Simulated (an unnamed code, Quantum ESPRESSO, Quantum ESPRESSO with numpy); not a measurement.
# Quantum ESPRESSO and the unnamed code on the carriers of MgS, part 3 of 4

Aim: do two plane-wave programs agree on the gap, masses and deformation potentials of MgS?

Quantum ESPRESSO 7.5 and the unnamed code; DFT LDA, scalar-relativistic, plane waves, GBRV ultrasoft pseudopotentials (the session's first sound run).

So far, gap on the ground-state mesh (eV): step 2 (ground state, Quantum ESPRESSO) 3.35.

## Step 5: Transport from the interpolated bands, Quantum ESPRESSO

Boltzmann transport with one relaxation time: doping only moves the chemical potential, and τ drops out of the Seebeck and Hall coefficients.

This step: DFT LDA, scalar-relativistic, plane waves, GBRV ultrasoft pseudopotentials (Quantum ESPRESSO with numpy post-processing).

Numbers from this step:

```
hole density-of-states mass at 300 K     : 1.61 m_e, all valleys
electron density-of-states mass at 300 K : 0.255 m_e, all valleys; rough where light
gap used                                 : 3.349 eV
```

Mean of the diagonal. The Seebeck coefficient by n-type doping:

| n-type doping (cm^-3) | 300 K (μV/K) | 600 K (μV/K) | 900 K (μV/K) |
| --- | --- | --- | --- |
| 1.0e17 | -513 | -606 | -661 |
| 1.0e18 | -317 | -408 | -463 |
| 3.0e18 | -227 | -315 | -369 |
| 1.0e19 | -139 | -218 | -269 |
| 3.0e19 | -77.3 | -138 | -183 |
| 1.0e20 | -37.6 | -73.2 | -106 |
| 3.0e20 | -19 | -38.8 | -62.2 |
| 1.0e21 | -31.7 | -56 | - |

Mean of the diagonal. The Seebeck coefficient by p-type doping:

| p-type doping (cm^-3) | 300 K (μV/K) | 600 K (μV/K) | 900 K (μV/K) |
| --- | --- | --- | --- |
| 1.0e17 | 767 | 909 | 999 |
| 1.0e18 | 568 | 711 | 801 |
| 3.0e18 | 474 | 616 | 706 |
| 1.0e19 | 372 | 513 | 603 |
| 3.0e19 | 281 | 420 | 509 |
| 1.0e20 | 190 | 322 | 408 |
| 3.0e20 | 129 | 242 | 319 |
| 1.0e21 | 94.2 | 171 | 233 |

Settings: bands on 18×18×10 points, 1432 star functions (5 a point), sums on 108×108×60; no shift of the gap.

## Step 6: Deformation potentials, Quantum ESPRESSO

Levels of different cells share no zero. Differences between bands need none; single edges are taken against the potential at the nuclei and a deep semicore band.

Numbers from this step:

```yaml
modulus_for_uniform_scaling_voigt: 61.8 GPa
conduction_volume_potential: -2.397 eV, from the deepest semicore band
valence_volume_potential: 2.6 eV, from the deepest semicore band
longitudinal_constants: 89.7, 89.7, 81.8 GPa, along x, y and z of the run's Cartesian frame, ions relaxed
effective_acoustic_potentials: 2.6, 3.74 eV, electrons and holes, as the scattering model takes them: the volume part, with a shear part where a uniaxial potential or b and d were obtained; below cubic symmetry the r.m.s. over the strain directions that were run, each counted once
bulk_modulus: 61.5 GPa
volume_deformation_potential_of_the_gap: -4.997 eV, dE_gap/dlnV
pressure_coefficient_of_the_gap: 74.7 meV/GPa
```

Central differences at +-0.01; hydro per unit volume strain; mean over a degenerate set; potential at the nuclei: smooth potential under a Gaussian of 0.2 Å, mean over atoms; neither reference gives absolute potentials. Deformation, by row:

| strain | band | point | kx (Å⁻¹) | ky (Å⁻¹) | kz (Å⁻¹) | dE/d(strain), from the electrostatic potential at the nuclei (eV) | the same from the deepest semicore band (eV) | lowest branch less the mean (eV) | highest branch less the mean (eV) |
| --- | --- | --- | --- | --- | --- | --- | --- | --- | --- |
| hydro | conduction | Γ | 0 | 0 | 0 | -3.331 | -2.397 | - | - |
| hydro | valence | Γ | 0 | 0 | 0 | 1.667 | 2.6 | - | - |
| xx | conduction | Γ | 0 | 0 | 0 | -3.109 | -2.082 | - | - |
| xx | valence | Γ | 0 | 0 | 0 | 3.859 | 4.885 | - | - |
| zz | conduction | Γ | 0 | 0 | 0 | -3.769 | -3.022 | - | - |
| zz | valence | Γ | 0 | 0 | 0 | -2.775 | -2.028 | - | - |

One per cent more volume, by uniform scaling, moves the gap of 3.35 eV by -50 meV.

## Step 7: Zone-centre phonons and dielectric response, Quantum ESPRESSO

The response to fields and displacements at Γ gives ε∞, the Born charges and the optical modes.

This step: DFT LDA, scalar-relativistic, plane waves, GBRV ultrasoft pseudopotentials (Quantum ESPRESSO 7.5).

Input file ph.in:

```
phonons
 &inputph
    prefix='x',
    outdir='./tmp',
    fildyn='g.dyn',
    tr2_ph=1.0d-16,
    epsil=.true.,
 /
0.000000000 0.000000000 0.000000000
```

Input file scf.in:

```
 &control
    calculation='scf',
    prefix='x',
    outdir='./tmp',
    pseudo_dir='./pseudo',
    tprnfor=.true.,
    tstress=.true.,
 /
 &system
    ibrav=0,
    nat=4,
    ntyp=2,
    ecutwfc=45.0,
    ecutrho=270.0,
    occupations='fixed',
    nbnd=18,
 /
 &electrons
    conv_thr=1.0d-12,
    mixing_beta=0.7,
    electron_maxstep=100,
 /
ATOMIC_SPECIES
 Mg     24.3050  Mg.upf
 S      32.0600  S.upf
CELL_PARAMETERS angstrom
     3.984064570    0.000000000    0.000000000
    -1.992032285    3.450301127    0.000000000
     0.000000000    0.000000000    6.356290860
ATOMIC_POSITIONS crystal
 Mg     0.666666667   0.333333333   0.496539184
 Mg     0.333333333   0.666666667   0.996539184
 S      0.333333333   0.666666667   0.378459815
 S      0.666666667   0.333333333   0.878459816
K_POINTS automatic
 6 6 4 0 0 0
```

Run with:

```sh
$ OMP_NUM_THREADS=1 mpirun -n 4 ph.x -nk 4 -in ph.in > ph.out
```

Log:

```text
[banner, memory and clock lines left out]
Program PHONON v.7.5

     ./tmp/x.save/

     IMPORTANT: XC functional enforced from input :
     Exchange-correlation= PZ
                           (   1   1   0   0   0   0   0)
     Any further DFT definition will be discarded
     Please, verify this is what you really want

     G-vector sticks info

     Reading collected, re-writing distributed wavefunctions in ./tmp/

     Number and degeneracy of irreps per q-point
       N         xq(1)         xq(2)         xq(3)   N irreps
       1   0.000000000   0.000000000   0.000000000       8
        1   1   1   1   2   2   2   2

     Calculation of q =    0.0000000   0.0000000   0.0000000

     phonons

     bravais-lattice index     =            0
     lattice parameter (alat)  =       7.5288  a.u.
     unit-cell volume          =     589.6356 (a.u.)^3
     number of atoms/cell      =            4
     number of atomic types    =            2
     kinetic-energy cut-off    =      45.0000  Ry
     charge density cut-off    =     270.0000  Ry
     convergence threshold     =      1.0E-16
     beta                      =       0.7000
     number of iterations used =            4
     Exchange-correlation= PZ
                           (   1   1   0   0   0   0   0)

     celldm(1)=    7.52879  celldm(2)=    0.00000  celldm(3)=    0.00000
     celldm(4)=    0.00000  celldm(5)=    0.00000  celldm(6)=    0.00000

     crystal axes: (cart. coord. in units of alat)
               a(1) = (  1.0000  0.0000  0.0000 )
               a(2) = ( -0.5000  0.8660  0.0000 )
               a(3) = (  0.0000  0.0000  1.5954 )

     reciprocal axes: (cart. coord. in units 2 pi/alat)
               b(1) = (  1.0000  0.5774 -0.0000 )
               b(2) = (  0.0000  1.1547  0.0000 )
               b(3) = (  0.0000 -0.0000  0.6268 )

     Atoms inside the unit cell:

     Cartesian axes

     site n.  atom      mass           positions (alat units)
        1  Mg     24.3050   tau(    1) = (    0.50000    0.28868    0.79219  )
        2  Mg     24.3050   tau(    2) = (   -0.00000    0.57735    1.58991  )
        3  S      32.0600   tau(    3) = (   -0.00000    0.57735    0.60381  )
        4  S      32.0600   tau(    4) = (    0.50000    0.28868    1.40152  )

     Computing dynamical matrix for
                    q = (   0.0000000   0.0000000   0.0000000 )

     13 Sym.Ops. (with q -> -q+G )

     G cutoff =  387.6631  (  44151 G-vectors)     FFT grid: ( 40, 40, 64)
     G cutoff =  258.4421  (  24045 G-vectors)  smooth grid: ( 36, 36, 54)
     number of k points=    21
                       cart. coord. in units 2pi/alat
        k(    1) = (   0.0000000   0.0000000   0.0000000), wk =   0.0138889
        k(    2) = (   0.0000000   0.0000000   0.1566977), wk =   0.0277778
        k(    3) = (   0.0000000   0.0000000  -0.3133954), wk =   0.0138889
        k(    4) = (   0.0000000   0.1924501   0.0000000), wk =   0.0833333
        k(    5) = (   0.0000000   0.1924501   0.1566977), wk =   0.1666667
        k(    6) = (   0.0000000   0.1924501  -0.3133954), wk =   0.0833333
        k(    7) = (   0.0000000   0.3849002   0.0000000), wk =   0.0833333
        k(    8) = (   0.0000000   0.3849002   0.1566977), wk =   0.1666667
        k(    9) = (   0.0000000   0.3849002  -0.3133954), wk =   0.0833333
        k(   10) = (   0.0000000  -0.5773503   0.0000000), wk =   0.0416667
        k(   11) = (   0.0000000  -0.5773503   0.1566977), wk =   0.0833333
        k(   12) = (   0.0000000  -0.5773503  -0.3133954), wk =   0.0416667
        k(   13) = (   0.1666667   0.2886751   0.0000000), wk =   0.0833333
        k(   14) = (   0.1666667   0.2886751   0.1566977), wk =   0.1666667
        k(   15) = (   0.1666667   0.2886751  -0.3133954), wk =   0.0833333
        k(   16) = (   0.1666667   0.4811252   0.0000000), wk =   0.1666667
        k(   17) = (   0.1666667   0.4811252   0.1566977), wk =   0.3333333
        k(   18) = (   0.1666667   0.4811252  -0.3133954), wk =   0.1666667
        k(   19) = (   0.3333333   0.5773503   0.0000000), wk =   0.0277778
        k(   20) = (   0.3333333   0.5773503   0.1566977), wk =   0.0555556
        k(   21) = (   0.3333333   0.5773503  -0.3133954), wk =   0.0277778

     PseudoPot. # 1 for Mg read from file:
     ./pseudo/Mg.upf
     Pseudo is Ultrasoft, Zval = 10.0
     Using radial grid of  821 points,  7 beta functions with:
                l(1) =   0
                l(2) =   0
                l(3) =   0
                l(4) =   1
                l(5) =   1
                l(6) =   2
                l(7) =   2
     Q(r) pseudized with  8 coefficients,  rinner =    1.200   1.200   1.200
                                                       1.200   1.200

     PseudoPot. # 2 for S  read from file:
     ./pseudo/S.upf
     Pseudo is Ultrasoft + core correction, Zval =  6.0
     Using radial grid of  907 points,  6 beta functions with:
                l(1) =   0
                l(2) =   0
                l(3) =   1
                l(4) =   1
                l(5) =   2
                l(6) =   2
     Q(r) pseudized with  8 coefficients,  rinner =    1.300   1.300   1.300
                                                       1.300   1.300

     Mode symmetry, C_6v (6mm)  point group:

     Electric field:
     Dielectric constant
     Born effective charges as d Force / d E

     Atomic displacements:
     There are    8 irreducible representations

     Representation     1      1 modes -  To be done

     Representation     2      1 modes -  To be done

     Representation     3      1 modes -  To be done

     Representation     4      1 modes -  To be done

     Representation     5      2 modes -  To be done

     Representation     6      2 modes -  To be done

     Representation     7      2 modes -  To be done

     Representation     8      2 modes -  To be done

     Alpha used in Ewald sum =   2.5000

     Electric Fields Calculation

      thresh= 1.000E-02 alpha_mix =  0.700 |ddv_scf|^2 =  2.187E-07

      thresh= 4.677E-05 alpha_mix =  0.700 |ddv_scf|^2 =  2.521E-08

      thresh= 1.588E-05 alpha_mix =  0.700 |ddv_scf|^2 =  1.179E-10

      thresh= 1.086E-06 alpha_mix =  0.700 |ddv_scf|^2 =  1.516E-12

      thresh= 1.231E-07 alpha_mix =  0.700 |ddv_scf|^2 =  1.669E-13

      thresh= 4.085E-08 alpha_mix =  0.700 |ddv_scf|^2 =  2.752E-15

      thresh= 5.246E-09 alpha_mix =  0.700 |ddv_scf|^2 =  4.154E-16

      thresh= 2.038E-09 alpha_mix =  0.700 |ddv_scf|^2 =  1.554E-18

     End of electric fields calculation

          Dielectric constant in cartesian axis

          (       4.201004046      -0.000000000       0.000000000 )
          (      -0.000000000       4.201004048       0.000000000 )
[...]
Ey  (        0.00000       -1.87275        0.00000 )
      Ez  (        0.00000        0.00000       -1.94111 )
           atom    4  S     Mean Z*:       -1.89554
      Ex  (       -1.87275        0.00000        0.00000 )
      Ey  (        0.00000       -1.87275        0.00000 )
      Ez  (       -0.00000       -0.00000       -1.94111 )

          Effective charges Sum: Mean:       -0.01866
             -0.02637        0.00000        0.00000
              0.00000       -0.02637       -0.00000
             -0.00000        0.00000       -0.00322

          Effective charges (d Force / dE) in cartesian axis with asr applied:
           atom    1  Mg    Mean Z*:        1.89087
      E*x (        1.86616        0.00000       -0.00000 )
      E*y (        0.00000        1.86616       -0.00000 )
      E*z (        0.00000        0.00000        1.94030 )
           atom    2  Mg    Mean Z*:        1.89087
      E*x (        1.86616       -0.00000        0.00000 )
      E*y (        0.00000        1.86616        0.00000 )
      E*z (        0.00000       -0.00000        1.94030 )
           atom    3  S     Mean Z*:       -1.89087
      E*x (       -1.86616       -0.00000        0.00000 )
      E*y (       -0.00000       -1.86616       -0.00000 )
      E*z (        0.00000        0.00000       -1.94030 )
           atom    4  S     Mean Z*:       -1.89087
      E*x (       -1.86616        0.00000        0.00000 )
      E*y (       -0.00000       -1.86616       -0.00000 )
      E*z (       -0.00000       -0.00000       -1.94030 )

     Representation #   1 mode #   1

     Self-consistent Calculation

      thresh= 1.000E-02 alpha_mix =  0.700 |ddv_scf|^2 =  4.657E-07

      thresh= 6.824E-05 alpha_mix =  0.700 |ddv_scf|^2 =  4.967E-08

      thresh= 2.229E-05 alpha_mix =  0.700 |ddv_scf|^2 =  5.866E-10

      thresh= 2.422E-06 alpha_mix =  0.700 |ddv_scf|^2 =  1.908E-12

      thresh= 1.381E-07 alpha_mix =  0.700 |ddv_scf|^2 =  1.495E-13

      thresh= 3.867E-08 alpha_mix =  0.700 |ddv_scf|^2 =  5.068E-15

      thresh= 7.119E-09 alpha_mix =  0.700 |ddv_scf|^2 =  3.088E-17

     End of self-consistent calculation

     Convergence has been achieved

     Representation #   2 mode #   2

     Self-consistent Calculation

      thresh= 1.000E-02 alpha_mix =  0.700 |ddv_scf|^2 =  5.686E-06

[...]
End of self-consistent calculation

     Convergence has been achieved

     Representation #   3 mode #   3

     Self-consistent Calculation

[...]
End of self-consistent calculation

     Convergence has been achieved

     Representation #   4 mode #   4

     Self-consistent Calculation

[...]
End of self-consistent calculation

     Convergence has been achieved

     Representation #   5 modes #   5   6

     Self-consistent Calculation

[...]
End of self-consistent calculation

     Convergence has been achieved

     Representation #   6 modes #   7   8

     Self-consistent Calculation

[...]
End of self-consistent calculation

     Convergence has been achieved

     Representation #   7 modes #   9  10

     Self-consistent Calculation

[...]
thresh= 4.303E-08 alpha_mix =  0.700 |ddv_scf|^2 =  3.001E-15

      thresh= 5.478E-09 alpha_mix =  0.700 |ddv_scf|^2 =  7.519E-17

     End of self-consistent calculation

     Convergence has been achieved

     Representation #   8 modes #  11  12

     Self-consistent Calculation

      thresh= 1.000E-02 alpha_mix =  0.700 |ddv_scf|^2 =  1.670E-07

      thresh= 4.087E-05 alpha_mix =  0.700 |ddv_scf|^2 =  2.391E-08

      thresh= 1.546E-05 alpha_mix =  0.700 |ddv_scf|^2 =  1.574E-10

      thresh= 1.255E-06 alpha_mix =  0.700 |ddv_scf|^2 =  9.300E-13

      thresh= 9.644E-08 alpha_mix =  0.700 |ddv_scf|^2 =  9.914E-15

      thresh= 9.957E-09 alpha_mix =  0.700 |ddv_scf|^2 =  2.061E-17

     End of self-consistent calculation

     Convergence has been achieved

     Number of q in the star =    1
     List of q in the star:
          1   0.000000000   0.000000000   0.000000000

          Dielectric constant in cartesian axis

          (       4.201004046      -0.000000000       0.000000000 )
          (      -0.000000000       4.201004048       0.000000000 )
          (       0.000000000       0.000000000       4.292548244 )

          Effective charges (d Force / dE) in cartesian axis without acoustic sum rule applied (asr)

           atom    1  Mg    Mean Z*:        1.88621
      Ex  (        1.85957        0.00000       -0.00000 )
      Ey  (        0.00000        1.85957       -0.00000 )
      Ez  (        0.00000        0.00000        1.93950 )
           atom    2  Mg    Mean Z*:        1.88621
      Ex  (        1.85957        0.00000        0.00000 )
      Ey  (        0.00000        1.85957        0.00000 )
      Ez  (        0.00000       -0.00000        1.93950 )
           atom    3  S     Mean Z*:       -1.89554
      Ex  (       -1.87275        0.00000        0.00000 )
      Ey  (        0.00000       -1.87275        0.00000 )
      Ez  (        0.00000        0.00000       -1.94111 )
           atom    4  S     Mean Z*:       -1.89554
      Ex  (       -1.87275        0.00000        0.00000 )
      Ey  (        0.00000       -1.87275        0.00000 )
      Ez  (       -0.00000       -0.00000       -1.94111 )

          Effective charges Sum: Mean:       -0.01866
             -0.02637        0.00000        0.00000
              0.00000       -0.02637       -0.00000
             -0.00000        0.00000       -0.00322

          Effective charges (d Force / dE) in cartesian axis with asr applied:
           atom    1  Mg    Mean Z*:        1.89087
      E*x (        1.86616        0.00000       -0.00000 )
      E*y (        0.00000        1.86616       -0.00000 )
      E*z (        0.00000        0.00000        1.94030 )
           atom    2  Mg    Mean Z*:        1.89087
      E*x (        1.86616       -0.00000        0.00000 )
      E*y (        0.00000        1.86616        0.00000 )
      E*z (        0.00000       -0.00000        1.94030 )
           atom    3  S     Mean Z*:       -1.89087
      E*x (       -1.86616       -0.00000        0.00000 )
      E*y (       -0.00000       -1.86616       -0.00000 )
      E*z (        0.00000        0.00000       -1.94030 )
           atom    4  S     Mean Z*:       -1.89087
      E*x (       -1.86616        0.00000        0.00000 )
      E*y (       -0.00000       -1.86616       -0.00000 )
      E*z (       -0.00000       -0.00000       -1.94030 )

     Diagonalizing the dynamical matrix

     q = (    0.000000000   0.000000000   0.000000000 )

 **************************************************************************
     freq (    1) =      -0.239065 [THz] =      -7.974353 [cm-1]
     freq (    2) =       0.258915 [THz] =       8.636488 [cm-1]
     freq (    3) =       0.258915 [THz] =       8.636488 [cm-1]
     freq (    4) =       2.545154 [THz] =      84.897196 [cm-1]
     freq (    5) =       2.545154 [THz] =      84.897196 [cm-1]
     freq (    6) =       7.922181 [THz] =     264.255502 [cm-1]
     freq (    7) =       9.806562 [THz] =     327.111697 [cm-1]
     freq (    8) =      10.038536 [THz] =     334.849506 [cm-1]
     freq (    9) =      10.335440 [THz] =     344.753184 [cm-1]
     freq (   10) =      10.335440 [THz] =     344.753184 [cm-1]
     freq (   11) =      10.461871 [THz] =     348.970440 [cm-1]
     freq (   12) =      10.461871 [THz] =     348.970440 [cm-1]
 **************************************************************************

     Mode symmetry, C_6v (6mm)  point group:

     freq (   1-   1) =         -8.0  [cm-1]   --> A_1             I+R
     freq (   2-   3) =          8.6  [cm-1]   --> E_1             I+R
     freq (   4-   5) =         84.9  [cm-1]   --> E_2             R
     freq (   6-   6) =        264.3  [cm-1]   --> B_1
     freq (   7-   7) =        327.1  [cm-1]   --> A_1             I+R
     freq (   8-   8) =        334.8  [cm-1]   --> B_1
     freq (   9-  10) =        344.8  [cm-1]   --> E_2             R
     freq (  11-  12) =        349.0  [cm-1]   --> E_1             I+R
```

ε∞:

```
4.20 0.00 0.00
0.00 4.20 0.00
0.00 0.00 4.29
```

Born charge (rows field, columns displacement), before the sum rule (e), principal values of the symmetric part by kind of site:

| atom | atoms with these values | low | middle | high | mean |
| --- | --- | --- | --- | --- | --- |
| Mg1 | 2 | 1.86 | 1.86 | 1.94 | 1.89 |
| S3 | 2 | -1.94 | -1.87 | -1.87 | -1.90 |

In full for S3:

```
-1.87  0.00  0.00
 0.00 -1.87  0.00
 0.00  0.00 -1.94
```

Normalised displacements of the dynamical-matrix file; no sum rule. Modes at Γ, with each element's share of the kinetic energy (negative means imaginary):

| mode | frequency (cm⁻¹) | symmetry | Mg % | S % |
| --- | --- | --- | --- | --- |
| 1 | -8.0 | A_1 I+R | 43 | 57 |
| 2 | 8.6 | E_1 I+R | 43 | 57 |
| 3 | 8.6 | E_1 I+R | 43 | 57 |
| 4 | 84.9 | E_2 R | 44 | 56 |
| 5 | 84.9 | E_2 R | 44 | 56 |
| 6 | 264.3 | B_1 | 32 | 68 |
| 7 | 327.1 | A_1 I+R | 57 | 43 |
| 8 | 334.8 | B_1 | 68 | 32 |
| 9 | 344.8 | E_2 R | 56 | 44 |
| 10 | 344.8 | E_2 R | 56 | 44 |
| 11 | 349.0 | E_1 I+R | 57 | 43 |
| 12 | 349.0 | E_1 I+R | 57 | 43 |

Displacements in mode 5 (84.9 cm⁻¹), the largest set to 1:
```
Mg1  0.00  1.00  0.00
Mg2  0.00 -1.00  0.00
S3   0.00  0.98  0.00
S4   0.00 -0.98  0.00
```

Displacements in mode 7 (327.1 cm⁻¹), the largest set to 1:
```
Mg1  0.00  0.00 -1.00
Mg2  0.00  0.00 -1.00
S3   0.00  0.00  0.76
S4   0.00  0.00  0.76
```

The three lowest modes stand at up to 9 cm⁻¹ in size, where pure translations would give zero.

(Part 3 of 4 ends here.)

[Launcher and loader lines and one remark on files are left out of these logs.]

[Logs are printed without paths, hosts, clocks, repeated set-up lines and the standing remarks that a program may print on its own settings, such as how far it seeks lower states.]

[Hosts, paths, dates, database ids (printed as entryN), source tags and the programs' standing remarks are cut or masked in the printed files.]
